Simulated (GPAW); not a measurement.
# Bands by layer and vacuum level of monolayer CaHI, part 4 of 5

How far below the vacuum do the levels of monolayer CaHI lie, and where along the normal do they sit? Spin–orbit coupling is left out of the bands unless a step names it.

GPAW 26.7.0; DFT, PBEsol, PAW datasets of GPAW, plane waves, scalar-relativistic (the session's first sound run).

So far, gap on the k-mesh (eV): step 2 (the crystal that the slab is cut from) 3.23.

### Step 5. Core holes

System of this step: CaHI. The cell holds 24 atoms: 8 I, 8 Ca and 8 H. Cell: a = 7.930 Å, b = 7.930 Å, c = 20.812 Å, α = 90.0°, β = 90.0°, γ = 90.0°. It derives from CaHI. How the cell was made: sheets cut from a layered crystal; 1 sheet. Regions: L1, 4 atoms (4 I); L2, 4 atoms (4 Ca); L3, 8 atoms (8 H); rest, 8 atoms (4 Ca and 4 I). Vacuum lies along c.

Core levels are what XPS measures. Each chosen atom gets a core hole in a self-consistent pass of its own, in a cell repeated 2×2×1 to part the hole from its images.

Input file run.py:

```python
import json
import numpy as np
from ase import Atoms
from ase.parallel import paropen
from gpaw import GPAW, PW, FermiDirac, Mixer, MixerDif, setup_paths

setup_paths.insert(0, '.')
atoms = Atoms(['I', 'I', 'I', 'I', 'Ca', 'Ca', 'Ca', 'Ca', 'H', 'H', 'H', 'H', 'H', 'H', 'H', 'H', 'Ca', 'Ca', 'Ca', 'Ca', 'I', 'I', 'I', 'I'],
              cell=[[7.929821, 0.0, 0.0], [-0.0, 7.929821, 0.0], [0.0, 0.0, 20.81165]],
              scaled_positions=[[0.25, 0.0, 0.632995], [0.25, 0.5, 0.632995], [0.75, 0.0, 0.632995], [0.75, 0.5, 0.632995], [0.0, 0.25, 0.55759], [0.0, 0.75, 0.55759], [0.5, 0.25, 0.55759], [0.5, 0.75, 0.55759], [0.25, 0.25, 0.5], [0.25, 0.75, 0.5], [0.75, 0.25, 0.5], [0.75, 0.75, 0.5], [0.0, 0.0, 0.5], [0.0, 0.5, 0.5], [0.5, 0.0, 0.5], [0.5, 0.5, 0.5], [0.25, 0.0, 0.44241], [0.25, 0.5, 0.44241], [0.75, 0.0, 0.44241], [0.75, 0.5, 0.44241], [0.0, 0.25, 0.367005], [0.0, 0.75, 0.367005], [0.5, 0.25, 0.367005], [0.5, 0.75, 0.367005]],
              pbc=(True, True, True))
params = dict(mode=PW(500),
              xc='PBEsol',
              kpts={'size': (4, 4, 1), 'gamma': True},
              occupations=FermiDirac(0.02),
              nbands=-8,
              maxiter=200,
              txt='gs.txt',
              mixer=Mixer(0.05, 8, 80))
atoms.calc = calc = GPAW(**params)
atoms.get_potential_energy()
ef = calc.get_fermi_level()
nk, ns = len(calc.get_ibz_k_points()), calc.get_number_of_spins()
out = dict(free=atoms.get_potential_energy(force_consistent=True), ef=ef, nel=calc.get_number_of_electrons(), cell=atoms.cell[:], frac=atoms.get_scaled_positions(wrap=False),
           eig=[[calc.get_eigenvalues(k, s) for k in range(nk)] for s in range(ns)], forces=atoms.get_forces(apply_constraint=False))
out['v'] = calc.get_electrostatic_potential().mean(axis=(0, 1))
out['site_potential'] = calc.get_atomic_electrostatic_potentials()
e0 = out['free'] + calc.get_reference_energy()
out['levels'] = {}
for i in [0, 4]:
    hole = atoms.copy()
    hole.calc = GPAW(**{**params, 'charge': -1, 'txt': f'hole{i}.txt', 'setups': {**params.get('setups', {}), i: 'hole' + params.get('setups', {}).get(atoms[i].symbol, '')}})
    out['levels'][i] = hole.get_potential_energy(force_consistent=True) + hole.calc.get_reference_energy() - e0
    with paropen('out.json', 'w') as f:
        json.dump(out, f, default=lambda a: a.tolist())
```

Launch:

```sh
$ gpaw-setup -f PBEsol I > setup.log
$ gpaw-setup -f PBEsol Ca > setup.log
$ gpaw-setup -f PBEsol H > setup.log
$ gpaw-setup -f PBEsol --core-hole=2p,1.0 --name=hole Ca > setup.log
$ gpaw-setup -f PBEsol --core-hole=3d,1.0 --name=hole I > setup.log
$ OMP_NUM_THREADS=1 mpirun -n 4 gpaw python run.py > run.log
```

The program printed:

```text
__  _  _
 | _ |_)|_||  |
 |__||  | ||/\| - 26.7.0

units:  Angstrom and eV
cores:  4
OpenMP: True

Versions:

Paths:

Git-hashes:

OMP_NUM_THREADS: 1

Environment variables:
  GPAW_CPUPY:          False
  GPAW_DEBUG:          False
  GPAW_MPI_BACKEND:    cgpaw
  GPAW_MPI_OPTIONS:    None
  GPAW_NO_C_EXTENSION: False
  GPAW_NO_GPU_MPI:     False
  GPAW_TRACE:          False
  GPAW_USE_GPUS:       False

Input parameters:
  mode=PW(ecut=500.0),
  kpts=MonkhorstPack(size=(4, 4, 1), gamma=True),
  maxiter=200,
  mixer=Pulay(name='pulay', nmaxold=8, beta=0.05, weight=80, sigma=0.015, g_ss=None),
  nbands=-8,
  occupations=Occupations(name='fermi-dirac', width=0.02, fixmagmom=False),
  xc=XC(name='PBEsol')

Diagonalizing LCAO Hamiltonian
Converting LCAO to pw mode
      .------------------.
     /|                  |
    / |                  |
   /  |                  |
  /   |                  |
 *    |                  |
 |    |                  |
 |    |                  |
 |    |                  |
[...]
|    | I         I      |
 |   Ca       Ca         |
 |    |  H         H     |
 |Ca  I     Ca I         |
 |  H |      H           |
 |    |HCa      H Ca     |
 H   I|    H  I          |
 |    Ca       Ca        |
 |I   |     I            |
[...]
|    |                  |
 |    |                  |
 |    .------------------.
 |   /                  /
 |  /                  /
 | /                  /
 |/                  /
 *------------------*

Atoms  # Å, Bohr magnetons
|    | symbol |        x |        y |         z |    initial magnetic moments |
|----|--------|----------|----------|-----------|-----------------------------|
|  0 |      I | 1.982455 | 0.000000 | 13.173670 | ( 0.0000,  0.0000,  0.0000) |
|  1 |      I | 1.982455 | 3.964910 | 13.173670 | ( 0.0000,  0.0000,  0.0000) |
|  2 |      I | 5.947366 | 0.000000 | 13.173670 | ( 0.0000,  0.0000,  0.0000) |
[...]
|  4 |     Ca | 0.000000 | 1.982455 | 11.604368 | ( 0.0000,  0.0000,  0.0000) |
|  5 |     Ca | 0.000000 | 5.947366 | 11.604368 | ( 0.0000,  0.0000,  0.0000) |
|  6 |     Ca | 3.964910 | 1.982455 | 11.604368 | ( 0.0000,  0.0000,  0.0000) |
[...]
|  8 |      H | 1.982455 | 1.982455 | 10.405825 | ( 0.0000,  0.0000,  0.0000) |
|  9 |      H | 1.982455 | 5.947366 | 10.405825 | ( 0.0000,  0.0000,  0.0000) |
| 10 |      H | 5.947366 | 1.982455 | 10.405825 | ( 0.0000,  0.0000,  0.0000) |
[...]
| 14 |      H | 3.964910 | 0.000000 | 10.405825 | ( 0.0000,  0.0000,  0.0000) |
| 15 |      H | 3.964910 | 3.964910 | 10.405825 | ( 0.0000,  0.0000,  0.0000) |
[...]
Initialization done in: 6.742 s

convergence criteria:
- Maximum [total energy] change in last 3 cyles: 0.0005 eV / valence electron
- Maximum integral of absolute [dens]ity change: 0.0001 electrons / valence electron
- Maximum integral of absolute [eigenst]ate change: 4e-08 eV^2 / valence electron
maximum number of iterations: 200

SCF iterations
|iter     |     time |      energy | eigst |  dens |
|---------|----------|-------------|-------|-------|
|iter:   1|       0s |  -90.014916 | +0.18 |       |
|iter:   2|       9s |  -90.225585 | -0.86 | -1.17 |
|iter:   3|      17s |  -87.384584 | -1.56 | -1.24 |
|iter:   4|      26s |  -86.564450 | -1.71 | -1.39 |
|iter:   5|      34s |  -86.450968 | -1.87 | -1.46 |
|iter:   6|      43s |  -86.251325 | -2.31 | -1.70 |
|iter:   7|      52s |  -86.216029 | -3.46 | -1.95 |
|iter:   8|      61s |  -86.190157c| -2.95 | -2.04 |
|iter:   9|      69s |  -86.191148c| -3.82 | -2.67 |
|iter:  10|      78s |  -86.192563c| -4.48 | -2.68 |
[...]
|iter:  16|     131s |  -86.188758c| -6.92 | -3.59 |
|iter:  17|     139s |  -86.188729c| -6.20 | -3.69 |
|iter:  18|     147s |  -86.188729c| -7.01 | -4.35c|
|iter:  19|     156s |  -86.188729c| -7.94c| -4.54c|

Converged in 19 steps
SCF loop duration: 163.563 s (8.609 s/step)
Energy contributions relative to reference atoms: (reference = -1695678.378202)

Energy contributions:
  Kinetic:          98.085993
  Coulomb:         -81.786042
  Zero:             -4.950442
  External:          0.000000
  Xc:              -97.538238
  Entropy:          -0.000000
  Spinorbit:         0.000000
  ----------------------------
  Free energy:     -86.188729
  Extrapolated:    -86.188729

dipole moment: (-138.128153, -138.128153, 0.000749)  # |e|*Ang

Fermi level: -0.462
Eigenvalues  # (at kpt = [0.000, 0.000, 0.000])
| band index |      eig [eV] | occ [0-2] |
|------------|---------------|-----------|
|          0 |       -41.423 |     2.000 |
|        ... |               |           |
|         64 |        -2.716 |     2.000 |
|         65 |        -2.716 |     2.000 |
[...]
|         78 |         2.437 |     0.000 |
|         79 |         2.590 |     0.000 |

Gap: 3.884 eV
Transition (v -> c):
  (s=0, k=0, n=71, [0.00, 0.00, 0.00]) -> (s=0, k=0, n=72, [0.00, 0.00, 0.00])
No difference between direct/indirect transitions

Forces  # eV/Ang
|        x |        y |        z |
|----------|----------|----------|
|  0.00000 |  0.00000 | -0.00315 |  # I    0
|  0.00000 |  0.00000 | -0.00315 |  # I    1
| -0.00000 |  0.00000 | -0.00315 |  # I    2
[...]
| -0.00000 |  0.00000 |  0.00315 |  # I   22
| -0.00000 | -0.00000 |  0.00315 |  # I   23

Force computation time: 2.481  # s

rank=3 L62:     raise FileNotFoundError(f'{err}\n{helpful_message}\n')
rank=3 L63: FileNotFoundError: Could not find required PAW dataset file "Ca.hole.PBEsol".
rank=1 L62:     raise FileNotFoundError(f'{err}\n{helpful_message}\n')
rank=1 L63: FileNotFoundError: Could not find required PAW dataset file "Ca.hole.PBEsol".
rank=2 L62:     raise FileNotFoundError(f'{err}\n{helpful_message}\n')
rank=2 L63: FileNotFoundError: Could not find required PAW dataset file "Ca.hole.PBEsol".
GPAW CLEANUP (node 3): <class 'FileNotFoundError'> occurred.  Calling MPI_Abort!
GPAW CLEANUP (node 1): <class 'FileN
```

Run time: 14 min. Hardware: 4 MPI ranks of Intel Xeon 6975P-C (Granite Rapids), shared host.

The run ended with an error.

[end of part 4 of 5]

[Logs are printed without paths, hosts, clocks, repeated set-up lines and the standing remarks that a program may print on its own settings, such as how far it seeks lower states.]

[Hosts, paths, dates, database ids (printed as entryN), source tags and the programs' standing remarks are cut or masked in the printed files.]

[Maps of the electrostatic potential energy from the unnamed code leave out the sawtooth potential of an applied field or a dipole correction, so their vacuum need not be flat; work functions include it.]
